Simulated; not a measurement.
# Lattice dynamics of Sr3SnO (Pm-3m)

The cell of Sr3SnO (Pm-3m) is at rest. What are its phonons? After the zone centre comes a 2×2×2 q mesh on a 8×8×8 k mesh.

Method: DFT PBEsol, scalar-relativistic, plane waves, PAW; PAW set soft_1.

**1. Starting point**

Symmetry: Pm-3m, No. 221, cubic system. Conventional cell: a = 5.092 Å, b = 5.092 Å, c = 5.092 Å, α = 90.00°, β = 90.00°, γ = 90.00°. Nearest to Sr lie 2 O at 2.55 Å. Nearest to Sn lie 12 Sr at 3.60 Å. O has 6 Sr at 2.55 Å nearest. Farther neighbours and most contacts between anions are not listed.

**2. Linear response at the zone centre**

The cell comes from relaxations at this level that are not shown. The zone centre comes first: it holds the modes that light can see, as far as symmetry allows. No field response is asked, since the mesh shows no gap.

File input.yaml:

```yaml
crystal:
  lattice:
    - [5.0921117867, 0.0, 0.0]
    - [0.0, 5.0921117867, 0.0]
    - [0.0, 0.0, 5.0921117867]
  atoms:
    - { symbol: Sr, position: [0.0, 0.5, 0.5] }
    - { symbol: Sr, position: [0.5, 0.0, 0.5] }
    - { symbol: Sr, position: [0.5, 0.5, 0.0] }
    - { symbol: Sn, position: [0.0, 0.0, 0.0] }
    - { symbol: O, position: [0.5, 0.5, 0.5] }
kpoints:
  mp_grid: { grid: [8, 8, 8] }
hamiltonian:
  xc: pbesol
  pseudopotentials: { kind: paw, paw: { folder: soft_1 }, xc_functional: pbe }
scf:
  occupations: { method: methfessel_paxton, width: 0.2 }
output:
  eigenvalues: true
phonons:
  method: dfpt
```

On the command line:

```bash
> dft run input.yaml --threads 4 --pin off --max-ram 10240MiB --backend cpu --events-out ev --progress --plain --runs-dir out
```

Numbers of over 12 decimals in the logs are rounded to 6 here.

What it wrote:

```text
zone centre: on kpoints.mp_grid the ground state, and the responses unless they are solved on pairs of k-points, stand on 125 of the mesh's 512 k-points, reduced under 8 symmetry operations, with k and −k counted as one. Each operation leaves every solved displacement unchanged or reverses it
Engine: dft, aarch64-unknown-linux-gnu
Pseudopotentials: kind: paw
Pseudopotential: Sr, paw, valence charge 10, recommended cutoff 420 eV (normal), soft_1/Sr.paw
Pseudopotential: Sn, paw, valence charge 14, recommended cutoff 420 eV (normal), soft_1/Sn.paw
Pseudopotential: O, paw, valence charge 6, recommended cutoff 420 eV (normal), soft_1/O.paw
Functional definition: PBEsol
  exchange = pbesol_x
  correlation = pbesol_c
Crystal: 5 atoms, lattice volume = 132.036 Å³
Basis set: ecut = 420 eV, 2553 PW (Γ), exchange–correlation on 72×72×72 points (8 copies of the dense FFT grid, shifted against one another)
Bands: 30, of which v1, the nominal top of the filled ones, is band 25 counted from 1 (24 counted from 0)
Symmetry: 48 space group operations
k-points: 125 of 512 (irreducible under 8 space group operations)
Non-local potential: Sr, projectors of the file, l = 0: 3, l = 1: 2, l = 2: 2
Non-local potential: Sn, projectors of the file, l = 0: 2, l = 1: 2, l = 2: 2, l = 3: 1
Non-local potential: O, projectors of the file, l = 0: 2, l = 1: 2, l = 2: 1
PAW form: soft (Blöchl's): semilocal exchange-correlation on the pseudo side does not see the compensation charge
PAW frozen core: Sr, regenerated for the run's functional, and the local potential with it (the file was generated under x = pbe(κ = 0.804, μ = 0.219515), c = pbe(β = 0.066725))
PAW frozen core: Sn, regenerated for the run's functional, and the local potential with it (the file was generated under x = pbe(κ = 0.804, μ = 0.219515), c = pbe(β = 0.066725))
PAW frozen core: O, regenerated for the run's functional, and the local potential with it (the file was generated under x = pbe(κ = 0.804, μ = 0.219515), c = pbe(β = 0.066725))
PAW one-centre angular grid: Sr, 110 points (default); XC on 64 Gauss nodes
PAW one-centre angular grid: Sn, 590 points (default); XC on 64 Gauss nodes
PAW one-centre angular grid: O, 110 points (default); XC on 64 Gauss nodes
Initial density: superposition of atomic densities (chi_scale 0.1, normalization cell, long waves kept (reshape's long-wave potential 0.00 eV rms))
Initial wavefunctions: pseudopotential atomic-orbital guess
Functional: x = pbesol(κ = 0.804, μ = 0.123457), c = pbesol(β = 0.046)
SCF iter   1: F=—  HF=-16995.416090 eV  |F-HF|=—  |Δ(HF+E_count)|=         —  Δρ=1.04e-1  dr2=1.53e1  ethr=3.10e-3  ⟨swp⟩=9.9  Hψ=48888  notcnv=0
automatic band count: the SCF goes on with 35 bands, as 30 were too few: they end inside the smearing window of the response
preconditioner: auto → Kerker (q_TF=auto, 2.321 Å⁻¹)  [metal: Δε(μ)=0.002 eV  Ē_g=15.988 eV  σ=0.200 eV  W_gap=0.01  n_scr=26 (ndim 8)  ℏωp=21.4 eV  f_vac=0.000  D(μ)=0.33/eV (n_scr^D=0)]
SCF iter   2: F=—  HF=-16993.083660 eV  |F-HF|=—  |Δ(HF+E_count)|=    2.33e0  S|Δr|=    0.00e0  Δρ=3.31e-2  dr2=2.04e0  ethr=3.10e-3  ⟨swp⟩=3.0  Hψ=9583  notcnv=0  defer=510
preconditioner: auto → Resta (q_TF=auto, 2.321 Å⁻¹)  ε∞=2.7  [insulator: Δε(μ)=0.260 eV  Ē_g=16.380 eV  σ=0.200 eV  W_gap=0.67  n_scr=26 (ndim 8)  ℏωp=21.4 eV  f_vac=0.000  D(μ)=0.26/eV (n_scr^D=0)  ε∞_Penn≈2.7]
SCF iter   3: F=—  HF=-16992.752607 eV  |F-HF|=—  |Δ(HF+E_count)|=   3.31e-1  S|Δr|=    0.00e0  Δρ=7.16e-3  dr2=1.44e-1  ethr=3.10e-3  ⟨swp⟩=2.3  Hψ=6172  notcnv=0  defer=528
SCF iter   4: F=—  HF=-16992.720709 eV  |F-HF|=—  |Δ(HF+E_count)|=   3.19e-2  S|Δr|=    0.00e0  Δρ=1.63e-3  dr2=3.08e-3  ethr=2.88e-4  ⟨swp⟩=2.2  Hψ=7401  notcnv=0  defer=507
SCF iter   5: F=—  HF=-16992.720464 eV  |F-HF|=—  |Δ(HF+E_count)|=   2.45e-4  S|Δr|=    0.00e0  Δρ=4.35e-4  dr2=2.19e-4  ethr=6.17e-6  ⟨swp⟩=2.2  Hψ=7124  notcnv=0  defer=501
SCF iter   6: F=—  HF=-16992.720491 eV  |F-HF|=—  |Δ(HF+E_count)|=   2.69e-5  S|Δr|=    0.00e0  Δρ=1.30e-4  dr2=3.02e-5  ethr=4.37e-7  ⟨swp⟩=2.0  Hψ=6629  notcnv=0  defer=501
SCF iter   7: F=—  HF=-16992.720485 eV  |F-HF|=—  |Δ(HF+E_count)|=   5.75e-6  S|Δr|=    0.00e0  Δρ=2.90e-5  dr2=1.39e-6  ethr=6.05e-8  ⟨swp⟩=2.0  Hψ=6621  notcnv=0  defer=501
SCF iter   8: F=—  HF=-16992.720488 eV  |F-HF|=—  |Δ(HF+E_count)|=   2.47e-6  S|Δr|=    0.00e0  Δρ=6.77e-6  dr2=9.43e-8  ethr=2.79e-9  ⟨swp⟩=2.1  Hψ=4730  notcnv=0  defer=501
SCF iter   9: F=—  HF=-16992.720488 eV  |F-HF|=—  |Δ(HF+E_count)|=   2.14e-9  S|Δr|=    0.00e0  Δρ=1.03e-6  dr2=1.46e-9  ethr=1.89e-10  ⟨swp⟩=2.0  Hψ=4841  notcnv=0  defer=501
SCF iter  10: F=—  HF=-16992.720488 eV  |F-HF|=—  |Δ(HF+E_count)|=  4.37e-10  S|Δr|=    0.00e0  Δρ=1.66e-7  dr2=2.53e-11  ethr=2.92e-12  ⟨swp⟩=2.1  Hψ=6897  notcnv=0  defer=501
SCF iter  11: F=-16992.720488 eV  HF=-16992.720488 eV  |F-HF|=0.00e0  |Δ(HF+E_count)|=  3.64e-12  S|Δr|=    0.00e0  Δρ=7.27e-8  dr2=5.39e-12  ethr=1.00e-12  ⟨swp⟩=16.6  Hψ=30160  notcnv=0
SCF 1 converged in 11 iterations: F = -16992.720488 eV  dr2 = 5.39e-12
  greatest PAW one-centre occupation: 0.990 electrons in one spin orbital (limit 2), on the Sn atom at site 3 (counted from 0), in its partial waves of l = 2
DFPT response loops at Γ: preconditioner auto → Kerker (q_TF=auto, 2.321 Å⁻¹) (partly filled bands, converged f_vac=0.000); β = 1.00, the filter's whole step (`scf.mixing.beta` (0.50) is not read by the response loops under this deck's `scf.mixing.preconditioner`; to damp them name `kerker` or `kerker_dos`, under which they read `scf.mixing.beta`, and type it under 1.00, their step now; both keys bind the ground state too); Broyden in place of MSR1
SCF converged after 11 iterations
Stability not checked: this state was not tested for a lower state beside it, because cold or Methfessel-Paxton smearing, or corrected tetrahedra, fill the levels in a way that the test cannot read (fill_not_monotonic; see scf.lower_state_search)
Free energy (F): -16992.720488 eV
Harris-Foulkes:  -16992.720488 eV  (|F-HF|=0.00e0)
Internal energy: -16992.720923 eV  (E = F + TS)
E sigma→0 (E₀):  -16992.720597 eV
Entropy (-TS):   0.000436 eV (0.087 meV/atom)
Fermi energy:    9.436615 eV
--- Per-component energies (eV) ---
  E_band       = -345.987746
  E_kinetic    = 1039.128113
  E_local      = -3415.690859  (includes V_loc(G=0)·N_el)
  E_nonlocal   = 902.007995
  E_hartree    = 1132.863087
  E_xc         = -719.054986
  E_vxc        = -640.567143  (∫ρ·V_xc dr)
  E_paw        = -12373.114478  (= ΣΔE_a)
  E_vpaw       = -496.593081  (= ΣTr[D̂ρ^β])
  E_aug_tail   = 0.001010  (compensation charges beyond the density's cutoff)
  E_ewald      = -3559.583978
  E_core_change = 0.723171  (= ΣΔE_core)
  E_smearing   = 0.000436  (= −TS)
  E_closure    = -0.000000  (closes the sum)
  Σ components = -16992.720488   (vs F -16992.720488, Δ=0.00e0)
--- Band table (eV; the first three rows and the last of 125) ---
  k-point 0: bands = [... 21 lower, 5.9771, 9.3269, 9.3269, 9.6386, 9.6386, 9.6386, 10.0568, 10.0568, ... 6 higher]
  k-point 1: bands = [... 21 lower, 5.9567, 8.5291, 9.3188, 9.3188, 9.4611, 10.0049, 10.1121, 10.4973, ... 6 higher]
  k-point 2: bands = [... 21 lower, 5.9092, 7.5666, 8.9710, 8.9710, 9.8388, 10.2648, 10.4628, 11.2097, ... 6 higher]
  k-point 124: bands = [... 21 lower, 4.4915, 8.4801, 8.4801, 8.4801, 10.3832, 10.3832, 10.3832, 12.3640, ... 6 higher]
--- Phonons (Γ-DFPT): 4 representative perturbations + reference, on 125 of 512 k-points (Σ response iterations 12) ---
  k mesh reduced under 8 symmetry operations, with k and −k counted as one. Each operation leaves every solved displacement unchanged or reverses it
  ASR residual: 9.073e-5 → 0.000e0 eV/Å²; symmetrization residual: 3.236e-6 eV/Å²
  ASR residual per site (eV/Å²): 6.51e-5 6.51e-5 6.51e-5 1.46e-5 9.07e-5
  Γ frequencies (cm⁻¹): 0.00 0.00 0.00 85.45 85.45 85.45 85.47 85.47 85.47 160.42 160.42 160.42 246.74 246.74 246.74
  non-analytic LO–TO correction: not included (Born effective charges unavailable; polar crystals: no LO–TO splitting at Γ)
```

The job ended after 62 s (4 threads of Arm Neoverse V2, shared host; peak memory 1.8 GiB).

This step gave:

- volume per atom: 26.41 Å³
- gap on the k-mesh: 0 eV
- sum-rule residual before enforcement: 9.07e-5 eV/Å²
- point group: m-3m
- highest optical mode at the zone centre (no LO-TO term): 246.7 cm⁻¹
- lowest optical zone-centre mode: 85.45 cm⁻¹

Patterns of degenerate modes are one choice out of their space. The modes at Γ (shares of kinetic energy by element, %):

| mode | frequency (cm⁻¹) | symmetry | Sr % | Sn % | O % |
| --- | --- | --- | --- | --- | --- |
| 1 | 0.0 | acoustic | 66 | 30 | 4 |
| 2 | 0.0 | acoustic | 66 | 30 | 4 |
| 3 | 0.0 | acoustic | 66 | 30 | 4 |
| 4 | 85.5 | not assigned | 30 | 70 | 0 |
| 5 | 85.5 | not assigned | 30 | 70 | 0 |
| 6 | 85.5 | not assigned | 30 | 70 | 0 |
| 7 | 85.5 | not assigned | 100 | 0 | 0 |
| 8 | 85.5 | not assigned | 100 | 0 | 0 |
| 9 | 85.5 | not assigned | 100 | 0 | 0 |
| 10 | 160.4 | T1u | 100 | 0 | 0 |
| 11 | 160.4 | T1u | 100 | 0 | 0 |
| 12 | 160.4 | T1u | 100 | 0 | 0 |
| 13 | 246.7 | T1u | 4 | 0 | 96 |
| 14 | 246.7 | T1u | 4 | 0 | 96 |
| 15 | 246.7 | T1u | 4 | 0 | 96 |

Displacements in mode 4 (85.5 cm⁻¹), the largest set to 1:
```
Sr1  0.00 -0.10 -0.44
Sr2  0.00 -0.10 -0.44
Sr3  0.00 -0.10 -0.45
Sn4  0.01  0.23  1.00
O5   0.00 -0.04 -0.19
```

Displacements in mode 13 (246.7 cm⁻¹), the largest set to 1:
```
Sr1  0.00 -0.03 -0.05
Sr2  0.00 -0.03 -0.05
Sr3  0.00 -0.03 -0.05
Sn4  0.00 -0.02 -0.02
O5   0.00  0.65  1.00
```

Before it was imposed, the acoustic sum rule was missed by 9.1e-5 eV/Å². Small misses are needed for a sound result but don't prove that mesh and cutoff are converged. The lowest optical mode is real, 85.5 cm⁻¹.

(Continued in part 2 of 2.)

[Logs are printed without paths, hosts, clocks, repeated set-up lines and the standing remarks that a program may print on its own settings, such as how far it seeks lower states.]

[Hosts, paths, dates, database ids (printed as entryN), source tags and the programs' standing remarks are cut or masked in the printed files.]
